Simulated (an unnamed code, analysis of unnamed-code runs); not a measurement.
**Si (Fd-3m): V_i (tetrahedral), q = 0**

How does the lattice of Si (Fd-3m) respond to V_i (tetrahedral) at charge 0, and which states lie at the filling edge? The model is a cell of 64 host atoms with 1 V put in.

Program: the unnamed code. Level of theory: plane-wave PAW DFT, PBE; relaxation and single points of a defect supercell. Results are calculated unless marked as measured.

## Step 1: Starting point

The cell holds 65 atoms: 64 Si and 1 V. Its edges and angles: a = 10.940 Å, b = 10.940 Å, c = 10.940 Å, α = 90.0°, β = 90.0°, γ = 90.0°. It derives from Si (space group Fd-3m). Nearest the centre at fractional (0.500, 0.500, 0.750): V65 at 0.00 Å, Si31 at 2.37 Å, Si46 at 2.37 Å, Si61 at 2.37 Å, Si16 at 2.37 Å, Si49 at 2.73 Å, Si27 at 2.73 Å, Si42 at 2.73 Å.

The host's dielectric constants go in as inputs: 12.98 for the electrons alone, 12.98 with the ions, from a response run on this crystal (DFPT, PBE) at that run's own cell.

The cell's shortest repeat is 10.9 Å.

Spin is on, and the cell's moment is fixed at 1 μB.

## Step 2: Geometry, PBE

Random displacements of about 0.05 Å break the site symmetry at the start, so that the relaxation can reach a distorted minimum if there is one. Forces are taken at the zone centre alone. The electron count is odd, so at least one spin is unpaired; this run locks the moment at 1 μB.

Contents of q0_M1.relax_smeared/input.yaml:

```yaml
crystal:
  lattice:
    - [10.93964194, 0.0, 0.0]
    - [0.0, 10.93964194, 0.0]
    - [0.0, 0.0, 10.93964194]
  atoms:
    - { symbol: Si, position: [0.0, 0.0, 0.0] }
    - { symbol: Si, position: [0.0, 0.25, 0.25] }
    - { symbol: Si, position: [0.25, 0.0, 0.25] }
    - { symbol: Si, position: [0.25, 0.25, 0.0] }
    - { symbol: Si, position: [0.125, 0.125, 0.125] }
    - { symbol: Si, position: [0.125, 0.375, 0.375] }
    - { symbol: Si, position: [0.375, 0.125, 0.375] }
    - { symbol: Si, position: [0.375, 0.375, 0.125] }
    - { symbol: Si, position: [0.0, 0.0, 0.5] }
    - { symbol: Si, position: [0.0, 0.25, 0.75] }
    - { symbol: Si, position: [0.25, 0.0, 0.75] }
    - { symbol: Si, position: [0.25, 0.25, 0.5] }
    - { symbol: Si, position: [0.125, 0.125, 0.625] }
    - { symbol: Si, position: [0.125, 0.375, 0.875] }
    - { symbol: Si, position: [0.375, 0.125, 0.875] }
    - { symbol: Si, position: [0.375, 0.375, 0.625] }
    - { symbol: Si, position: [0.0, 0.5, 0.0] }
    - { symbol: Si, position: [0.0, 0.75, 0.25] }
    - { symbol: Si, position: [0.25, 0.5, 0.25] }
    - { symbol: Si, position: [0.25, 0.75, 0.0] }
    - { symbol: Si, position: [0.125, 0.625, 0.125] }
    - { symbol: Si, position: [0.125, 0.875, 0.375] }
    - { symbol: Si, position: [0.375, 0.625, 0.375] }
    - { symbol: Si, position: [0.375, 0.875, 0.125] }
    - { symbol: Si, position: [0.0, 0.5, 0.5] }
    - { symbol: Si, position: [0.0, 0.75, 0.75] }
    - { symbol: Si, position: [0.25, 0.5, 0.75] }
    - { symbol: Si, position: [0.25, 0.75, 0.5] }
    - { symbol: Si, position: [0.125, 0.625, 0.625] }
    - { symbol: Si, position: [0.125, 0.875, 0.875] }
    - { symbol: Si, position: [0.375, 0.625, 0.875] }
    - { symbol: Si, position: [0.375, 0.875, 0.625] }
    - { symbol: Si, position: [0.5, 0.0, 0.0] }
    - { symbol: Si, position: [0.5, 0.25, 0.25] }
    - { symbol: Si, position: [0.75, 0.0, 0.25] }
    - { symbol: Si, position: [0.75, 0.25, 0.0] }
    - { symbol: Si, position: [0.625, 0.125, 0.125] }
    - { symbol: Si, position: [0.625, 0.375, 0.375] }
    - { symbol: Si, position: [0.875, 0.125, 0.375] }
    - { symbol: Si, position: [0.875, 0.375, 0.125] }
    - { symbol: Si, position: [0.5, 0.0, 0.5] }
    - { symbol: Si, position: [0.5, 0.25, 0.75] }
    - { symbol: Si, position: [0.75, 0.0, 0.75] }
    - { symbol: Si, position: [0.75, 0.25, 0.5] }
    - { symbol: Si, position: [0.625, 0.125, 0.625] }
    - { symbol: Si, position: [0.625, 0.375, 0.875] }
    - { symbol: Si, position: [0.875, 0.125, 0.875] }
    - { symbol: Si, position: [0.875, 0.375, 0.625] }
    - { symbol: Si, position: [0.5, 0.5, 0.0] }
    - { symbol: Si, position: [0.5, 0.75, 0.25] }
    - { symbol: Si, position: [0.75, 0.5, 0.25] }
    - { symbol: Si, position: [0.75, 0.75, 0.0] }
    - { symbol: Si, position: [0.625, 0.625, 0.125] }
    - { symbol: Si, position: [0.625, 0.875, 0.375] }
    - { symbol: Si, position: [0.875, 0.625, 0.375] }
    - { symbol: Si, position: [0.875, 0.875, 0.125] }
    - { symbol: Si, position: [0.5, 0.5, 0.5] }
    - { symbol: Si, position: [0.5, 0.75, 0.75] }
    - { symbol: Si, position: [0.75, 0.5, 0.75] }
    - { symbol: Si, position: [0.75, 0.75, 0.5] }
    - { symbol: Si, position: [0.625, 0.625, 0.625] }
    - { symbol: Si, position: [0.625, 0.875, 0.875] }
    - { symbol: Si, position: [0.875, 0.625, 0.875] }
    - { symbol: Si, position: [0.875, 0.875, 0.625] }
    - { symbol: V, position: [0.5, 0.5, 0.750332], spin: 1.0 }
  host:
    repeats: [2, 2, 2]
    atoms:
      - { symbol: Si, position: [0.0, 0.0, 0.0] }
      - { symbol: Si, position: [0.0, 0.5, 0.5] }
      # ... 6 more atoms of the perfect host
basis:
  ecutwfc: 420
  xc_grid: 2
hamiltonian:
  xc: pbe
kpoints:
  mp_grid: { grid: [1, 1, 1] }
magnetization:
  spin_polarized: true
  initial_magnetization: 1
  spin_locking: { lock_magnetization: hard }
scf:
  occupations: { method: fermi_dirac, width: 0.01 }
  max_iter: 100
output:
  forces: true
  charged_corrections:
    epsilon: 12.98
    static_epsilon: 12.98
    defect_position: [0.5, 0.5, 0.750332]
relax:
  f_tol: 0.01
  max_steps: 80
  random_displacement: { amplitude: 0.05, seed: 1978 }
checkpoint:
  write: "../q0_M1.relax_smeared.run"
  compress: false
  write_wavefunctions: true
  write_every: 100000
```

The run is started by

```bash
dft run input.yaml --threads 4 --pin off --max-ram 8478MiB --backend cpu --events-out ev --progress --plain --runs-dir out
```

Numbers of over 12 decimals in the logs are rounded to 6 here.

Log:

```text
[... repeated set-up lines and file paths are left out, and long positions are rounded to six places ...]
Engine: dft, aarch64-unknown-linux-gnu
Pseudopotentials: kind: paw
Pseudopotential: Si, paw, valence charge 4, recommended cutoff 420 eV (normal), Si.paw
Pseudopotential: V, paw, valence charge 13, recommended cutoff 420 eV (normal), V.paw
Functional definition: PBE
  parameter kappa = 0.804
  parameter beta = 0.066725
  exchange = pbe_x(kappa = kappa, mu = beta*pi^2/3)
  correlation = pbe_c(beta = beta)
Crystal: 65 atoms, lattice volume = 1309.210 Å³
Basis set: ecut = 420 eV, 25677 PW (Γ), exchange–correlation on 150×150×150 points (8 copies of the dense FFT grid, shifted against one another)
Bands: 200, of which v1, the nominal top of the filled ones, is band 135 counted from 1 (134 counted from 0)
Symmetry: 1 space group operations
k-points: 1
Non-local potential: Si, projectors of the file, l = 0: 2, l = 1: 2, l = 2: 2
Non-local potential: V, projectors of the file, l = 0: 3, l = 1: 2, l = 2: 3, l = 3: 1
PAW form: soft (Blöchl's): semilocal exchange-correlation on the pseudo side does not see the compensation charge
PAW one-centre angular grid: Si, 110 points (default); XC on 64 Gauss nodes
PAW one-centre angular grid: V, 590 points (default); XC on 64 Gauss nodes
Initial density: superposition of atomic densities (chi_scale 0.1, normalization cell)
Starting moments: Σ|m| = 1 μB on 1 of 65 sites
Initial wavefunctions: pseudopotential atomic-orbital guess
Functional: x = pbe(κ = 0.804, μ = 0.219515), c = pbe(β = 0.066725)
SCF iter   1: F=—  HF=-43601.102577 eV  |F-HF|=—  |Δ(HF+E_count)|=         —  Δρ=2.37e-2 (↑2.37e-2 ↓2.32e-2)  dr2=2.73e1  dr2_m=5.05e-2  M=1.000 μB ∫|m|=1.320 μB  β_m=0.30  ethr=3.10e-3  ⟨swp⟩=6.0  Hψ=1797  notcnv=0  defer=83
preconditioner: auto → Kerker (q_TF=auto, 2.096 Å⁻¹)  [metal: Δε(μ)=0.013 eV  Ē_g=7.965 eV  σ=0.010 eV  W_gap=0.30  n_scr=202 (ndim 8)  ℏωp=16.6 eV  f_vac=0.000  D(μ)=56.53/eV (n_scr^D=460)]
spin=Collinear: Kerker preconditioning applied to the charge; magnetization (m = ρ↑ − ρ↓) channel mixes plain (no charge-response kernel on spin).
SCF iter   2: F=—  HF=-43598.738069 eV  |F-HF|=—  |Δ(HF+E_count)|=    2.36e0  Δρ=1.80e-2 (↑1.80e-2 ↓1.80e-2)  dr2=1.77e1  dr2_m=2.63e-2  M=1.000 μB ∫|m|=1.372 μB  β_m=0.65  ethr=3.10e-3  ⟨swp⟩=2.0  Hψ=464  notcnv=0  defer=93
SCF iter   3: F=—  HF=-43595.798859 eV  |F-HF|=—  |Δ(HF+E_count)|=    2.94e0  Δρ=6.30e-3 (↑6.30e-3 ↓4.23e-3)  dr2=1.58e0  dr2_m=2.11e-2  M=1.000 μB ∫|m|=1.486 μB  β_m=0.59  ethr=3.10e-3  ⟨swp⟩=3.0  Hψ=704  notcnv=0  defer=112
SCF iter   4: F=—  HF=-43595.694905 eV  |F-HF|=—  |Δ(HF+E_count)|=   1.04e-1  Δρ=2.20e-3 (↑2.20e-3 ↓1.79e-3)  dr2=4.22e-1  dr2_m=8.58e-3  M=1.000 μB ∫|m|=1.471 μB  β_m=0.79  ethr=5.87e-4  ⟨swp⟩=2.0  Hψ=748  notcnv=0  defer=112
SCF iter   5: F=—  HF=-43595.879518 eV  |F-HF|=—  |Δ(HF+E_count)|=   1.85e-1  Δρ=1.10e-3 (↑1.10e-3 ↓5.24e-4)  dr2=6.68e-2  dr2_m=1.78e-3  M=1.000 μB ∫|m|=1.364 μB  β_m=0.90  ethr=1.57e-4  ⟨swp⟩=2.0  Hψ=686  notcnv=0  defer=112
SCF iter   6: F=—  HF=-43595.899258 eV  |F-HF|=—  |Δ(HF+E_count)|=         —  Δρ=8.22e-4 (↑8.09e-4 ↓8.22e-4)  dr2=4.37e-3  dr2_m=7.51e-3  M=1.000 μB ∫|m|=1.255 μB  β_m=0.90  ethr=2.48e-5  ⟨swp⟩=2.5  Hψ=568  notcnv=0  defer=112
SCF iter   7: F=—  HF=-43595.900683 eV  |F-HF|=—  |Δ(HF+E_count)|=   1.42e-3  Δρ=5.56e-4 (↑6.78e-5 ↓5.56e-4)  dr2=8.28e-3  dr2_m=9.60e-4  M=1.000 μB ∫|m|=1.217 μB  β_m=0.95  ethr=1.62e-6  ⟨swp⟩=2.5  Hψ=693  notcnv=0  defer=112
SCF iter   8: F=—  HF=-43595.902063 eV  |F-HF|=—  |Δ(HF+E_count)|=   1.38e-3  Δρ=1.08e-4 (↑8.26e-5 ↓1.08e-4)  dr2=1.15e-3  dr2_m=9.03e-6  M=1.000 μB ∫|m|=1.196 μB  β_m=0.97  ethr=1.62e-6  ⟨swp⟩=2.0  Hψ=686  notcnv=0  defer=112
SCF iter   9: F=—  HF=-43595.902130 eV  |F-HF|=—  |Δ(HF+E_count)|=   6.73e-5  Δρ=5.35e-5 (↑5.35e-5 ↓4.63e-5)  dr2=2.45e-4  dr2_m=2.21e-6  M=1.000 μB ∫|m|=1.194 μB  β_m=0.99  ethr=4.29e-7  ⟨swp⟩=2.0  Hψ=670  notcnv=0  defer=112
SCF iter  10: F=—  HF=-43595.902166 eV  |F-HF|=—  |Δ(HF+E_count)|=   3.59e-5  Δρ=1.96e-5 (↑8.92e-6 ↓1.96e-5)  dr2=1.99e-5  dr2_m=1.72e-6  M=1.000 μB ∫|m|=1.194 μB  β_m=0.99  ethr=9.09e-8  ⟨swp⟩=2.0  Hψ=670  notcnv=0  defer=112
SCF iter  11: F=—  HF=-43595.902168 eV  |F-HF|=—  |Δ(HF+E_count)|=   2.39e-6  Δρ=6.32e-6 (↑3.27e-6 ↓6.32e-6)  dr2=1.64e-6  dr2_m=1.92e-7  M=1.000 μB ∫|m|=1.193 μB  β_m=1.00  ethr=7.42e-9  ⟨swp⟩=2.0  Hψ=669  notcnv=0  defer=112
SCF iter  12: F=—  HF=-43595.902168 eV  |F-HF|=—  |Δ(HF+E_count)|=   3.25e-7  Δρ=2.50e-6 (↑1.49e-6 ↓2.50e-6)  dr2=2.69e-7  dr2_m=1.83e-8  M=1.000 μB ∫|m|=1.193 μB  β_m=0.98  ethr=6.10e-10  ⟨swp⟩=2.0  Hψ=670  notcnv=0  defer=112
SCF iter  13: F=-43595.902168 eV  HF=-43595.902169 eV  |F-HF|=2.69e-7  |Δ(HF+E_count)|=   4.63e-8  Δρ=2.06e-6 (↑1.40e-6 ↓2.06e-6)  dr2=2.90e-7  dr2_m=2.66e-9  M=1.000 μB ∫|m|=1.193 μB  ethr=9.99e-11  ⟨swp⟩=1.0  Hψ=1078  notcnv=0
SCF 1 converged in 13 iterations: F = -43595.902168 eV  dr2 = 2.90e-7
  greatest PAW one-centre occupation: 0.999 electrons in one spin orbital (limit 2), on the V atom at site 64 (counted from 0), in its partial waves of l = 0
relax step   1: F+E_penalty+E_count = -43595.90216826 eV  Δ(F+E_penalty+E_count) = +0.000e0 eV  max|allowed force component| = 1.096e0 eV/Å  Δτ_max = 0.0000 Å  (13 SCF iters, dr2 threshold 2.50e-6 eV, accepted)
[... the SCF cycles and remarks between the steps are left out from here to the last step ...]
relax step   2: F+E_penalty+E_count = -43596.81708043 eV  Δ(F+E_penalty+E_count) = -9.149e-1 eV  max|allowed force component| = 3.531e-1 eV/Å  Δτ_max = 0.0901 Å  (8 SCF iters, dr2 threshold 7.51e-5 eV, accepted)
relax step   3: F+E_penalty+E_count = -43596.79639611 eV  Δ(F+E_penalty+E_count) = +2.068e-2 eV  max|allowed force component| = 7.389e-1 eV/Å  Δτ_max = 0.1228 Å  (8 SCF iters, dr2 threshold 7.79e-6 eV, rejected (line search))
relax step   4: F+E_penalty+E_count = -43596.91120870 eV  Δ(F+E_penalty+E_count) = -9.413e-2 eV  max|allowed force component| = 7.103e-2 eV/Å  Δτ_max = 0.0453 Å  (9 SCF iters, accepted)
relax step   5: F+E_penalty+E_count = -43596.86179555 eV  Δ(F+E_penalty+E_count) = +4.941e-2 eV  max|allowed force component| = 2.874e-1 eV/Å  Δτ_max = 0.0694 Å  (9 SCF iters, dr2 threshold 3.15e-7 eV, rejected (line search))
relax step   6: F+E_penalty+E_count = -43596.91644864 eV  Δ(F+E_penalty+E_count) = -5.240e-3 eV  max|allowed force component| = 3.863e-2 eV/Å  Δτ_max = 0.0126 Å  (9 SCF iters, accepted)
relax step   7: F+E_penalty+E_count = -43596.91236466 eV  Δ(F+E_penalty+E_count) = +4.084e-3 eV  max|allowed force component| = 8.924e-2 eV/Å  Δτ_max = 0.0388 Å  (9 SCF iters, rejected (line search))
relax step   8: F+E_penalty+E_count = -43596.92028098 eV  Δ(F+E_penalty+E_count) = -3.832e-3 eV  max|allowed force component| = 2.531e-2 eV/Å  Δτ_max = 0.0137 Å  (9 SCF iters, accepted)
relax step   9: F+E_penalty+E_count = -43596.91850707 eV  Δ(F+E_penalty+E_count) = +1.774e-3 eV  max|allowed force component| = 4.868e-2 eV/Å  Δτ_max = 0.0244 Å  (8 SCF iters, dr2 threshold 1.89e-7 eV, rejected (line search))
relax step  10: F+E_penalty+E_count = -43596.92163408 eV  Δ(F+E_penalty+E_count) = -1.353e-3 eV  max|allowed force component| = 9.690e-3 eV/Å  Δτ_max = 0.0090 Å  (8 SCF iters, accepted)
SCF iter   1: F=—  HF=-43596.922330 eV  |F-HF|=—  |Δ(HF+E_count)|=         —  Δρ=1.34e-4 (↑1.04e-4 ↓1.34e-4)  dr2=5.46e-4  dr2_m=3.49e-5  M=1.000 μB ∫|m|=1.340 μB  β_m=0.65  ethr=1.85e-6  ⟨swp⟩=5.0  Hψ=949  notcnv=0  defer=112
SCF iter   2: F=—  HF=-43596.921673 eV  |F-HF|=—  |Δ(HF+E_count)|=   6.57e-4  Δρ=6.27e-5 (↑4.28e-5 ↓6.27e-5)  dr2=7.51e-5  dr2_m=8.96e-6  M=1.000 μB ∫|m|=1.340 μB  β_m=0.65  ethr=2.03e-7  ⟨swp⟩=1.5  Hψ=528  notcnv=0  defer=112
SCF iter   3: F=—  HF=-43596.921684 eV  |F-HF|=—  |Δ(HF+E_count)|=   1.18e-5  Δρ=1.97e-5 (↑9.92e-6 ↓1.97e-5)  dr2=5.06e-6  dr2_m=1.48e-6  M=1.000 μB ∫|m|=1.340 μB  β_m=0.77  ethr=2.79e-8  ⟨swp⟩=2.0  Hψ=668  notcnv=0  defer=112
SCF iter   4: F=—  HF=-43596.921688 eV  |F-HF|=—  |Δ(HF+E_count)|=   3.42e-6  Δρ=6.61e-6 (↑3.41e-6 ↓6.61e-6)  dr2=4.43e-7  dr2_m=2.47e-7  M=1.000 μB ∫|m|=1.340 μB  β_m=0.88  ethr=1.88e-9  ⟨swp⟩=2.0  Hψ=669  notcnv=0  defer=112
SCF iter   5: F=—  HF=-43596.921688 eV  |F-HF|=—  |Δ(HF+E_count)|=   6.41e-7  Δρ=1.88e-6 (↑1.51e-6 ↓1.88e-6)  dr2=9.62e-8  dr2_m=2.09e-8  M=1.000 μB ∫|m|=1.340 μB  β_m=0.94  ethr=1.65e-10  ⟨swp⟩=3.0  Hψ=679  notcnv=0  defer=112
iter 6 did not close the SCF: its close was put off for a magnetic moment that had not settled (scf_convergence_deferred on its scf_iter line)
SCF iter   6: F=-43596.921688 eV  HF=-43596.921689 eV  |F-HF|=2.48e-8  |Δ(HF+E_count)|=   6.46e-8  Δρ=7.86e-7 (↑7.86e-7 ↓6.75e-7)  dr2=2.94e-8  dr2_m=8.40e-10  M=1.000 μB ∫|m|=1.340 μB  β_m=0.88  ethr=3.57e-11  ⟨swp⟩=3.0  Hψ=1305  notcnv=0
SCF iter   7: F=-43596.921688 eV  HF=-43596.921689 eV  |F-HF|=2.11e-8  |Δ(HF+E_count)|=  5.38e-10  Δρ=4.86e-7 (↑4.86e-7 ↓4.55e-7)  dr2=2.28e-8  dr2_m=6.40e-11  M=1.000 μB ∫|m|=1.340 μB  ethr=1.09e-11  ⟨swp⟩=2.0  Hψ=1148  notcnv=0
SCF 11 converged in 7 iterations: F = -43596.921688 eV  dr2 = 2.28e-8
relax step  11: F+E_penalty+E_count = -43596.92168849 eV  Δ(F+E_penalty+E_count) = -5.441e-5 eV  max|allowed force component| = 6.644e-3 eV/Å  Δτ_max = 0.0049 Å  (7 SCF iters, accepted)
NSCF: frozen V_eff on 1 k-points
the band table was solved once a step of the walk had ended and its energy, with any forces and stress, was formed, with the checks that follow a solve (2196 applications of the Hamiltonian). They found nothing against the state; [...]
SCF converged after 7 iterations
Stability checked in part: among states of this total moment the steps that led to this state did not find it unstable. No probe was made; neither looks for a lower state of another moment (fixed_total_moment; see scf.lower_state_search)
Magnetization: 1.0000 μB (135.0000 up, 134.0000 down)
Absolute magnetization: 1.3470 μB (∫|ρ↑−ρ↓|, with the PAW one-centre terms)
Spin contamination: 0.0157 ħ² per cell (⟨S²⟩ above its minimum at these occupations)
Per-site moments (μB) at R_I (Å): [(0.00139001, 0.976938), (0.00516297, 0.976940), (0.0051679, 0.976966), [... 62 left out ...]
Free energy (F): -43596.921688 eV
Harris-Foulkes:  -43596.921689 eV  (|F-HF|=2.11e-8)
Internal energy: -43596.921637 eV  (E = F + TS)
E sigma→0 (E₀):  -43596.921663 eV
Entropy (-TS):   -0.000052 eV (-0.001 meV/atom)
Fermi energy:    6.495955 (↑ 6.618590, ↓ 6.491097) eV
--- Per-component energies (eV) ---
  E_band       = 33.498048
  E_kinetic    = 2925.610022
  E_local      = -4337.498521  (includes V_loc(G=0)·N_el)
  E_nonlocal   = 1607.575696
  E_hartree    = 1675.397969
  E_xc         = -3657.161739
  E_vxc        = -3150.846847  (∫ρ·V_xc dr)
  E_paw        = -33935.068443  (= ΣΔE_a)
  E_vpaw       = -362.148861  (= ΣTr[D̂ρ^β])
  E_aug_tail   = 0.000660  (compensation charges beyond the density's cutoff)
  E_ewald      = -7875.777280
  E_smearing   = -0.000052  (= −TS)
  E_closure    = -0.000000  (closes the sum)
  Σ components = -43596.921688   (vs F -43596.921688, Δ=0.00e0)
--- Forces (eV/Å), atoms counted from 1 ---
  atom   1  Si     0.00375705     0.00120772    -0.00127913
  atom   2  Si    -0.00124281     0.00148293    -0.00348226
  [... 13 atoms left out ...]
  atom  16  Si    -0.00182421    -0.00075033     0.00324606
  [... 10 atoms left out ...]
  atom  27  Si    -0.00503333     0.00239087     0.00129624
  [... 3 atoms left out ...]
  atom  31  Si    -0.00484157    -0.00038522     0.00150411
  [... 10 atoms left out ...]
  atom  42  Si     0.00223229    -0.00483829     0.00051517
  [... 3 atoms left out ...]
  atom  46  Si    -0.00021638    -0.00391402     0.00170609
  [... 2 atoms left out ...]
  atom  49  Si     0.00033723     0.00056261     0.00025680
  [... 8 atoms left out ...]
  atom  58  Si     0.00147181    -0.00194841    -0.00167387
  atom  59  Si    -0.00234207     0.00124354    -0.00174409
  [... 1 atom left out ...]
  atom  61  Si     0.00213845     0.00340445    -0.00106294
  [... 3 atoms left out ...]
  atom  65  V      0.00590147     0.00664405    -0.00078444
  max |Σ_I F_I| component: 2.49e-6 eV/Å
--- Band table (eV) ---
  k-point 0 ↑: bands = ["-57.6505", "-31.6698", "-31.5196", "-31.5168", [... 192 left out ...] "10.9247", "10.9461", "10.9533", "10.9535"]
  k-point 0 ↓: bands = ["-57.3208", "-31.2508", "-31.2501", "-31.2267", [... 192 left out ...] "10.9368", "10.9498", "10.9622", "10.9623"]
--- Relaxed structure (11 steps of the walk, 7 accepted, 0 SCFs on fresh bases) ---
  F+E_penalty+E_count = -43596.92168849 eV   max|allowed force component| = 6.644e-3 eV/Å
  atoms:
    - { symbol: Si, position: [0.000280, 0.000225, -0.000459] }
    - { symbol: Si, position: [-0.000481, 0.250566, 0.248303] }
    [... 13 atoms left out ...]
    - { symbol: Si, position: [0.370590, 0.370475, 0.619259] }
    [... 10 atoms left out ...]
    - { symbol: Si, position: [0.251065, 0.499065, 0.747949] }
    [... 3 atoms left out ...]
    - { symbol: Si, position: [0.376144, 0.629079, 0.877920] }
    [... 10 atoms left out ...]
    - { symbol: Si, position: [0.499152, 0.250956, 0.747971] }
    [... 3 atoms left out ...]
    - { symbol: Si, position: [0.629167, 0.376037, 0.877917] }
    [... 2 atoms left out ...]
    - { symbol: Si, position: [0.500478, 0.500381, 0.004089] }
    [... 8 atoms left out ...]
    - { symbol: Si, position: [0.500440, 0.755250, 0.749301] }
    - { symbol: Si, position: [0.755348, 0.500346, 0.749305] }
    [... 1 atom left out ...]
    - { symbol: Si, position: [0.629031, 0.628922, 0.624924] }
    [... 3 atoms left out ...]
    - { symbol: V, position: [0.499810, 0.499710, 0.748686] }
```

The job ended after 3.3 min (4 threads of Arm Neoverse V2, shared host; peak memory 1.8 GiB).

Relaxation path:

```tsv
step	energy less that of the first step (eV)	largest force component (eV/Å)
1	0.0000	1.0964
2	-0.9149	0.3531
3	-0.8942	0.7389
4	-1.0090	0.0710
5	-0.9596	0.2874
6	-1.0143	0.0386
7	-1.0102	0.0892
8	-1.0181	0.0253
9	-1.0163	0.0487
10	-1.0195	0.0097
11	-1.0195	0.0066
```

Relaxation steps 3, 5, 7, 9 were tried and not accepted.

The atoms that moved most (Å, from the sites as typed, ahead of the random displacement, the mean shift of all atoms taken out):

```tsv
atom	dx	dy	dz	length
Si16	-0.053	-0.054	-0.055	0.093
Si12	-0.047	-0.047	-0.046	0.081
Si31	0.007	0.040	0.040	0.057
Si46	0.040	0.007	0.040	0.057
Si61	0.039	0.039	0.007	0.055
Si59	0.053	0.000	0.001	0.053
Si58	0.000	0.053	0.001	0.053
Si49	0.000	0.000	0.053	0.053
```

The largest force component ends at 0.0066 eV/Å, within the tolerance of 0.01 eV/Å. The energy fell by 1.02 eV, counted from the randomly displaced start.

Neighbours of V65 at the end:

```tsv
atom	distance (Å)
Si61	2.414
Si46	2.415
Si31	2.415
Si16	2.450
Si27	2.721
Si42	2.721
Si57	2.724
Si49	2.794
Si59	2.796
Si58	2.796
```

(Part 1 of 2 ends here.)

[Logs are printed without paths, hosts, clocks, repeated set-up lines and the standing remarks that a program may print on its own settings, such as how far it seeks lower states.]

[Hosts, paths, dates, database ids (printed as entryN), source tags and the programs' standing remarks are cut or masked in the printed files.]

[A defect's name tells the site on which it was built; relaxed atoms can leave that site.]

[For some hosts the program warned that the k-mesh of the response run may be too coarse for force constants and the static dielectric constant; such warnings are not shown here.]
